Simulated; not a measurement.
# GaP: doping and the phonons, part 2 of 3

Does heavy doping soften GaP? The cell was relaxed beforehand at this level; its volume lies 3.2 % under that of the starting entry.

DFT LDA, scalar-relativistic, plane waves, PAW.

So far, highest frequency (cm⁻¹): step 4 (phonons, charge -0.3 e/cell) 343. Also gap on the ground-state mesh (eV): step 2 (tighter thresholds) 1.43. The relaxed cell has a = 5.391 Å (conventional setting).

## (5) Self-consistent run, charge -0.12 e/cell

Input file input.yaml:

```yaml
crystal:
  lattice:
    - [0.0, 2.6956501181, 2.6956501181]
    - [2.6956501181, 0.0, 2.6956501181]
    - [2.6956501181, 2.6956501181, 0.0]
  atoms:
    - { symbol: Ga, position: [0.0, 0.0, 0.0] }
    - { symbol: P, position: [0.75, 0.75, 0.75] }
total_charge: -0.12
kpoints:
  mp_grid: { grid: [12, 12, 12] }
hamiltonian:
  xc: lda
scf:
  occupations: { method: fermi_dirac, width: 0.05 }
  n_extra_bands: 8
output:
  forces: true
  stress: true
  eigenvalues: true
  populations: true
```

On the command line:

```sh
$ dft run input.yaml --threads 4 --pin off --max-ram 8192MiB --backend cpu --events-out ev --progress --plain --runs-dir out
```

Numbers of over 12 decimals in the logs are rounded to 6 here.

The log of the run:

```text
[...]
Crystal: 2 atoms, lattice volume = 39.176 Å³
Basis set: ecut = 420 eV, 749 PW (Γ)
Bands: 18, of which v1, the nominal top of the filled ones, is band 9 counted from 1 (8 counted from 0)
Symmetry: 24 space group operations
[...]
k-points: 72 of 1728 (time reversal used)
[...]
k-point 2: bands = [... 5 lower, -5.1777, 4.7552, 6.8282, 6.8282, 9.6078, 11.5684, 11.5684, 12.2160, ... 5 higher]
  k-point 71: bands = [... 5 lower, -2.2817, 0.4385, 3.4338, 3.5768, 11.7974, 12.1266, 13.1941, 13.2685, ... 5 higher]
--- Löwdin populations: 2 sites ---
  site symbol       q [e]
     0     Ga     13.0693
     1      P      4.9860
  spilling = 0.003570 (of n_electrons = 18.120000)
[key lines of the parts left out:]
SCF converged after 7 iterations
Free energy (F): -4432.703718 eV
Fermi energy:    9.046210 eV
P = ⅓ Tr σ = -0.7936 GPa (-7.936 kbar)
```

Elapsed: 1.6 s, on 4 threads of Arm Neoverse V2, shared host; peak memory 0.36 GiB.

## (6) Phonons, charge -0.12 e/cell

input.yaml, the sections that differ from step 5:

```yaml
output:
  eigenvalues: true
phonons:
  method: dfpt
  qmesh: [2, 2, 2]
  temperatures: { t_max: 1000, t_step: 50 }
  qpath:
    path:
      - [[0.0, 0.0, 0.0], [-0.5, -0.5, 0.0], [-0.375, -0.375, 0.25]]
      - [[-0.375, 0.0, 0.375], [0.0, 0.0, 0.0], [0.0, 0.0, 0.5], [-0.5, -0.25, 0.25], [-0.5, -0.5, 0.0]]
    npoints: 10
# crystal, total_charge, kpoints, hamiltonian, scf: as in step 5
```

The log of the run:

```text
[...]
Crystal: 2 atoms, lattice volume = 39.176 Å³
Basis set: ecut = 420 eV, 749 PW (Γ), exchange–correlation on 54×54×54 points (8 copies of the dense FFT grid, shifted against one another)
Bands: 18, of which v1, the nominal top of the filled ones, is band 9 counted from 1 (8 counted from 0)
Symmetry: 24 space group operations
k-points: 72 of 1728 (time reversal used)
[...]
k-point 71: bands = [... 5 lower, -2.2817, 0.4386, 3.4339, 3.5768, 11.7973, 12.1266, 13.1940, 13.2685, ... 5 higher]
[...]
ASR residual: 3.039e-5 → 0.000e0 eV/Å²; symmetrization residual: 2.111e-6 eV/Å²
  ASR residual per site (eV/Å²): 2.86e-5 3.04e-5
  Γ frequencies (cm⁻¹): 0.00 0.00 0.00 347.90 347.90 347.90
--- Phonons (arbitrary-q DFPT): 3 irreducible q on the 2×2×2 mesh ---
[...]
interpolated dispersion: 62 rows × 6 modes
[...]
[key lines of the parts left out:]
SCF converged after 12 iterations
Free energy (F): -4432.703718 eV
Fermi energy:    9.046198 eV
```

It took 26 s on 4 threads; peak memory 0.96 GiB; 1.7 min of CPU time.

No LO-TO term. The phonon branches at the labelled points (cm⁻¹):

| point | branch 1 | branch 2 | branch 3 | branch 4 | branch 5 | branch 6 |
| --- | --- | --- | --- | --- | --- | --- |
| Γ | 0 | 0 | 0 | 348 | 348 | 348 |
| halfway | 70 | 70 | 152 | 353 | 353 | 354 |
| X | 96 | 96 | 222 | 352 | 356 | 356 |
| halfway | 94 | 111 | 218 | 346 | 356 | 361 |
| U | 90 | 136 | 209 | 339 | 357 | 366 |
| jump to K | 90 | 136 | 209 | 339 | 357 | 366 |
| halfway | 59 | 93 | 156 | 350 | 354 | 358 |
| Γ | 0 | 0 | 0 | 348 | 348 | 348 |
| halfway | 53 | 53 | 144 | 353 | 353 | 353 |
| L | 75 | 75 | 216 | 350 | 358 | 358 |
| halfway | 86 | 122 | 206 | 341 | 357 | 365 |
| W | 114 | 131 | 205 | 337 | 357 | 367 |
| halfway | 105 | 113 | 215 | 342 | 356 | 364 |
| X | 96 | 96 | 222 | 352 | 356 | 356 |

The phonon branches as a text plot (rows in cm⁻¹):

```
    360 |    ***********************       **********************
    344 |******       **********************   ******************
    329 |
    314 |
    298 |
    283 |
    268 |
    252 |
    237 |
    222 |           *****                        **           ***
    207 |         **     ***                   **  ***********
    191 |        *          ***               *
    176 |       *              *
    161 |                       *            *
    145 |      *           **               *
    130 |    **          **  **  *                     ******
    115 |              **      *           *         **  ******
     99 |   *       *****       * **                *  **     ***
     84 |       ****     ****             *       *****
     69 |  *   *             *** *  *         ******
     54 |    **                 ****     *  **
     38 | ***                     ****    **
     23 | *                         **  **
      8 |*                           ****
         Γ           X  U|K            Γ         L        W     X
```

For the highest frequency, step 4 gave 343 cm⁻¹; this run, with charge -0.12 e/cell, gives 367 cm⁻¹ (+7 %).

## (7) Ground state, charge -0.04 e/cell

input.yaml, the sections that differ from step 6:

```yaml
total_charge: -0.04
output:
  forces: true
  stress: true
  eigenvalues: true
  populations: true
# crystal, kpoints, hamiltonian, scf: as in step 6
# phonons: removed
```

The log of the run:

```text
[...]
Crystal: 2 atoms, lattice volume = 39.176 Å³
Basis set: ecut = 420 eV, 749 PW (Γ)
Bands: 18, of which v1, the nominal top of the filled ones, is band 9 counted from 1 (8 counted from 0)
Symmetry: 24 space group operations
[...]
k-points: 72 of 1728 (time reversal used)
[...]
k-point 2: bands = [... 5 lower, -5.1526, 4.7792, 6.8505, 6.8505, 9.6352, 11.5968, 11.5968, 12.2468, ... 5 higher]
  k-point 71: bands = [... 5 lower, -2.2613, 0.4607, 3.4653, 3.6084, 11.8376, 12.1506, 13.2346, 13.3007, ... 5 higher]
--- Löwdin populations: 2 sites ---
  site symbol       q [e]
     0     Ga     13.0235
     1      P      4.9608
  spilling = 0.003085 (of n_electrons = 18.040000)
[key lines of the parts left out:]
SCF converged after 8 iterations
Free energy (F): -4433.418702 eV
Fermi energy:    8.833916 eV
P = ⅓ Tr σ = -0.3344 GPa (-3.344 kbar)
```

Wall time 1.6 s (4 threads); peak memory 0.36 GiB; 5.6 s of CPU time.

## (8) Phonons, charge -0.04 e/cell

input.yaml, the sections that differ from step 7:

```yaml
output:
  eigenvalues: true
phonons:
  method: dfpt
  qmesh: [2, 2, 2]
  temperatures: { t_max: 1000, t_step: 50 }
  qpath:
    path:
      - [[0.0, 0.0, 0.0], [-0.5, -0.5, 0.0], [-0.375, -0.375, 0.25]]
      - [[-0.375, 0.0, 0.375], [0.0, 0.0, 0.0], [0.0, 0.0, 0.5], [-0.5, -0.25, 0.25], [-0.5, -0.5, 0.0]]
    npoints: 10
# crystal, total_charge, kpoints, hamiltonian, scf: as in step 7
```

The log of the run:

```text
[...]
Crystal: 2 atoms, lattice volume = 39.176 Å³
Basis set: ecut = 420 eV, 749 PW (Γ), exchange–correlation on 54×54×54 points (8 copies of the dense FFT grid, shifted against one another)
Bands: 18, of which v1, the nominal top of the filled ones, is band 9 counted from 1 (8 counted from 0)
Symmetry: 24 space group operations
k-points: 72 of 1728 (time reversal used)
[...]
k-point 71: bands = [... 5 lower, -2.2613, 0.4607, 3.4653, 3.6084, 11.8376, 12.1506, 13.2346, 13.3007, ... 5 higher]
[...]
ASR residual: 2.662e-5 → 0.000e0 eV/Å²; symmetrization residual: 2.139e-6 eV/Å²
  ASR residual per site (eV/Å²): 2.66e-5 1.54e-5
  Γ frequencies (cm⁻¹): 0.00 0.00 0.00 354.76 354.76 354.76
--- Phonons (arbitrary-q DFPT): 3 irreducible q on the 2×2×2 mesh ---
[...]
interpolated dispersion: 62 rows × 6 modes
[...]
[key lines of the parts left out:]
SCF converged after 11 iterations
Free energy (F): -4433.418702 eV
Fermi energy:    8.833914 eV
```

Run time: 26 s. Hardware: 4 threads; peak memory 0.95 GiB.

## (9) Ground state, charge 0 e/cell

input.yaml, the sections that differ from step 8:

```yaml
output:
  forces: true
  stress: true
  eigenvalues: true
  populations: true
# crystal, kpoints, hamiltonian, scf: as in step 8
# total_charge: removed
# phonons: removed
```

The log of the run:

```text
[...]
Crystal: 2 atoms, lattice volume = 39.176 Å³
Basis set: ecut = 420 eV, 749 PW (Γ)
Bands: 17, of which v1, the nominal top of the filled ones, is band 9 counted from 1 (8 counted from 0)
Symmetry: 24 space group operations
[...]
k-points: 72 of 1728 (time reversal used)
[...]
k-point 2: bands = [... 5 lower, -5.1383, 4.7930, 6.8636, 6.8636, 9.6505, 11.6123, 11.6123, 12.2640, ... 4 higher]
  k-point 71: bands = [... 5 lower, -2.2488, 0.4732, 3.4825, 3.6256, 11.8593, 12.1644, 13.2561, 13.3178, ... 4 higher]
--- Löwdin populations: 2 sites ---
  site symbol       q [e]
     0     Ga     13.0002
     1      P      4.9484
  spilling = 0.002855 (of n_electrons = 18.000000)
[key lines of the parts left out:]
SCF converged after 6 iterations
Free energy (F): -4433.768323 eV
Fermi energy:    7.944333 eV
P = ⅓ Tr σ = -0.0014 GPa (-0.014 kbar)
```

Wall time 1.4 s (4 threads); peak memory 0.36 GiB.

At this level the gap is 1.39 eV on the k-mesh of the self-consistent run, which can miss the band edges.

## (10) Phonons, charge 0 e/cell

input.yaml, the sections that differ from step 9:

```yaml
output:
  eigenvalues: true
phonons:
  method: dfpt
  qmesh: [2, 2, 2]
  temperatures: { t_max: 1000, t_step: 50 }
  qpath:
    path:
      - [[0.0, 0.0, 0.0], [-0.5, -0.5, 0.0], [-0.375, -0.375, 0.25]]
      - [[-0.375, 0.0, 0.375], [0.0, 0.0, 0.0], [0.0, 0.0, 0.5], [-0.5, -0.25, 0.25], [-0.5, -0.5, 0.0]]
    npoints: 10
# crystal, kpoints, hamiltonian, scf: as in step 9
```

The log of the run:

```text
[...]
optical modes at Γ + LO–TO along q̂ = [0.0000, 1.0000, 0.0000]:
      ω (cm⁻¹)  modes    IR ((D/Å)²/amu)
        364.75      2             9.0236
        395.13      1             4.5118
  optical modes at Γ + LO–TO along q̂ = [0.0000, 0.0000, 1.0000]:
      ω (cm⁻¹)  modes    IR ((D/Å)²/amu)
        364.75      2             9.0236
        395.13      1             4.5118
--- Phonons (arbitrary-q DFPT): 3 irreducible q on the 2×2×2 mesh ---
[...]
interpolated dispersion: 63 rows × 6 modes
[...]
[key lines of the parts left out:]
SCF converged after 9 iterations
Free energy (F): -4433.768324 eV
Fermi energy:    7.944360 eV
```

Wall time 47 s (4 threads); peak memory 1.1 GiB.

LO-TO term included. Phonon branches along the path, in cm⁻¹:

| point | branch 1 | branch 2 | branch 3 | branch 4 | branch 5 | branch 6 |
| --- | --- | --- | --- | --- | --- | --- |
| Γ | 0 | 0 | 0 | 365 | 365 | 395 |
| halfway | 73 | 73 | 167 | 363 | 363 | 386 |
| X | 102 | 102 | 251 | 362 | 362 | 367 |
| halfway | 100 | 120 | 245 | 356 | 362 | 372 |
| U | 96 | 151 | 229 | 350 | 362 | 376 |
| jump to K | 96 | 151 | 229 | 350 | 362 | 376 |
| halfway | 63 | 104 | 166 | 364 | 365 | 381 |
| Γ | 0 | 0 | 0 | 365 | 365 | 395 |
| halfway | 56 | 56 | 156 | 364 | 364 | 387 |
| L | 79 | 79 | 233 | 363 | 363 | 370 |
| halfway | 92 | 136 | 222 | 354 | 363 | 376 |
| W | 121 | 150 | 222 | 346 | 365 | 376 |
| halfway | 111 | 124 | 239 | 353 | 364 | 373 |
| X | 102 | 102 | 251 | 362 | 362 | 367 |

The phonon branches as a text plot (rows in cm⁻¹):

```
    387 |********               ***************
    370 |********************************************************
    354 |             *********                    **************
    337 |
    321 |
    305 |
    288 |
    272 |
    255 |            **                                        **
    239 |         ***  ***                       ***         **
    222 |        *        **                   **   *********
    206 |                   ***               *
    189 |       *              *
    173 |      *                *            *
    156 |                 ***               *           ****
    140 |    **         **   **  *                    **    **
    123 |              *       *           *         *   **** *
    107 |   *       *****       * **                *   *    ****
     91 |       ****     ****             *       ******
     74 |  *   *             *** *  *    *    ******
     58 |    **                 ****        **
     41 | * *                     ****  * **
     25 |  *                        **   *
      8 |**                          ****
         Γ           X  U|K            Γ         L        W     X
```

Between step 4 and this run (charge 0 e/cell) the value for the highest frequency moves from 343 cm⁻¹ to 395 cm⁻¹ (+15 %).

## (11) Self-consistent run, charge 0.04 e/cell

input.yaml, the sections that differ from step 10:

```yaml
total_charge: 0.04
output:
  forces: true
  stress: true
  eigenvalues: true
  populations: true
# crystal, kpoints, hamiltonian, scf: as in step 10
# phonons: removed
```

The log of the run:

```text
[...]
Crystal: 2 atoms, lattice volume = 39.176 Å³
Basis set: ecut = 420 eV, 749 PW (Γ)
Bands: 17, of which v1, the nominal top of the filled ones, is band 9 counted from 1 (8 counted from 0)
Symmetry: 24 space group operations
[...]
k-points: 72 of 1728 (time reversal used)
[...]
k-point 2: bands = [... 5 lower, -5.1462, 4.7842, 6.8497, 6.8497, 9.6495, 11.6161, 11.6161, 12.2620, ... 4 higher]
  k-point 71: bands = [... 5 lower, -2.2671, 0.4717, 3.4821, 3.6269, 11.8665, 12.1574, 13.2668, 13.3255, ... 4 higher]
--- Löwdin populations: 2 sites ---
  site symbol       q [e]
     0     Ga     12.9856
     1      P      4.9231
  spilling = 0.002856 (of n_electrons = 17.960000)
[key lines of the parts left out:]
SCF converged after 6 iterations
Free energy (F): -4434.054037 eV
Fermi energy:    6.998418 eV
P = ⅓ Tr σ = 0.1676 GPa (1.676 kbar)
```

Run time: 1.5 s. Hardware: 4 threads; peak memory 0.36 GiB.

## (12) Phonons, charge 0.04 e/cell

input.yaml, the sections that differ from step 11:

```yaml
output:
  eigenvalues: true
phonons:
  method: dfpt
  qmesh: [2, 2, 2]
  temperatures: { t_max: 1000, t_step: 50 }
  qpath:
    path:
      - [[0.0, 0.0, 0.0], [-0.5, -0.5, 0.0], [-0.375, -0.375, 0.25]]
      - [[-0.375, 0.0, 0.375], [0.0, 0.0, 0.0], [0.0, 0.0, 0.5], [-0.5, -0.25, 0.25], [-0.5, -0.5, 0.0]]
    npoints: 10
# crystal, total_charge, kpoints, hamiltonian, scf: as in step 11
```

The log of the run:

```text
[...]
Crystal: 2 atoms, lattice volume = 39.176 Å³
Basis set: ecut = 420 eV, 749 PW (Γ), exchange–correlation on 54×54×54 points (8 copies of the dense FFT grid, shifted against one another)
Bands: 17, of which v1, the nominal top of the filled ones, is band 9 counted from 1 (8 counted from 0)
Symmetry: 24 space group operations
k-points: 72 of 1728 (time reversal used)
[...]
k-point 71: bands = [... 5 lower, -2.2670, 0.4717, 3.4821, 3.6269, 11.8665, 12.1574, 13.2668, 13.3255, ... 4 higher]
[...]
ASR residual: 1.048e-5 → 0.000e0 eV/Å²; symmetrization residual: 2.963e-6 eV/Å²
  ASR residual per site (eV/Å²): 8.99e-6 1.05e-5
  Γ frequencies (cm⁻¹): 0.00 0.00 0.00 352.38 352.38 352.38
--- Phonons (arbitrary-q DFPT): 3 irreducible q on the 2×2×2 mesh ---
[...]
interpolated dispersion: 62 rows × 6 modes
[...]
[key lines of the parts left out:]
SCF converged after 9 iterations
Free energy (F): -4434.054038 eV
Fermi energy:    6.998465 eV
```

Run time: 25 s. Hardware: 4 threads; peak memory 0.93 GiB; 96 s of CPU time.

No LO-TO term. Phonon branches along the path, in cm⁻¹:

| point | branch 1 | branch 2 | branch 3 | branch 4 | branch 5 | branch 6 |
| --- | --- | --- | --- | --- | --- | --- |
| Γ | 0 | 0 | 0 | 352 | 352 | 352 |
| halfway | 73 | 73 | 169 | 358 | 358 | 363 |
| X | 102 | 102 | 248 | 363 | 363 | 366 |
| halfway | 101 | 119 | 242 | 357 | 362 | 372 |
| U | 97 | 147 | 227 | 351 | 361 | 377 |
| jump to K | 97 | 147 | 227 | 351 | 361 | 377 |
| halfway | 64 | 100 | 168 | 356 | 357 | 366 |
| Γ | 0 | 0 | 0 | 352 | 352 | 352 |
| halfway | 56 | 56 | 154 | 355 | 355 | 363 |
| L | 79 | 79 | 225 | 358 | 358 | 368 |
| halfway | 93 | 134 | 218 | 351 | 360 | 375 |
| W | 119 | 148 | 220 | 347 | 366 | 377 |
| halfway | 111 | 124 | 236 | 353 | 364 | 374 |
| X | 102 | 102 | 248 | 363 | 363 | 366 |

The phonon branches as a text plot (rows in cm⁻¹):

```
    370 |      ******************           *********************
    354 |***********  *******************************************
    339 |
    323 |
    307 |
    291 |
    276 |
    260 |
    244 |           *****                                     ***
    228 |         **     **                     *****      ***
    213 |        *         **                  *     ******
    197 |       *            **               *
    181 |                      *             *
    165 |      *                *
    150 |                ****    *          *          *****
    134 |    **         *    **            *          *     **
    118 |              *       *  **                 *   ******
    102 |   *     *********     *         *         *  **     ***
     87 |       **         ****                  ******
     71 |  *   *               ***  *    *   ****
     55 |   ***                  ***        *
     39 | **                      ****  * **
     24 | *                         **   *
      8 |*                           ****
         Γ           X  U|K            Γ         L        W     X
```

The highest branch reaches 378 cm⁻¹ on this path, between K and Γ. No branch goes imaginary on this path.

## (13) Ground state, charge 0.12 e/cell

input.yaml, the sections that differ from step 12:

```yaml
total_charge: 0.12
output:
  forces: true
  stress: true
  eigenvalues: true
  populations: true
# crystal, kpoints, hamiltonian, scf: as in step 12
# phonons: removed
```

The log of the run:

```text
[...]
Crystal: 2 atoms, lattice volume = 39.176 Å³
Basis set: ecut = 420 eV, 749 PW (Γ)
Bands: 17, of which v1, the nominal top of the filled ones, is band 9 counted from 1 (8 counted from 0)
Symmetry: 24 space group operations
[...]
k-points: 72 of 1728 (time reversal used)
[...]
k-point 2: bands = [... 5 lower, -5.1601, 4.7685, 6.8244, 6.8244, 9.6487, 11.6244, 11.6244, 12.2595, ... 4 higher]
  k-point 71: bands = [... 5 lower, -2.3007, 0.4691, 3.4828, 3.6306, 11.8822, 12.1451, 13.2888, 13.3414, ... 4 higher]
--- Löwdin populations: 2 sites ---
  site symbol       q [e]
     0     Ga     12.9543
     1      P      4.8744
  spilling = 0.002867 (of n_electrons = 17.880000)
[key lines of the parts left out:]
SCF converged after 8 iterations
Free energy (F): -4434.600395 eV
Fermi energy:    6.681475 eV
P = ⅓ Tr σ = 0.6351 GPa (6.351 kbar)
```

Elapsed: 1.6 s, on 4 threads; peak memory 0.36 GiB.

(Part 2 of 3 ends here.)

[Launcher and loader lines and one remark on files are left out of these logs.]

[Logs are printed without paths, hosts, clocks, repeated set-up lines and the standing remarks that a program may print on its own settings, such as how far it seeks lower states.]

[Hosts, paths, dates, database ids (printed as entryN), source tags and the programs' standing remarks are cut or masked in the printed files.]
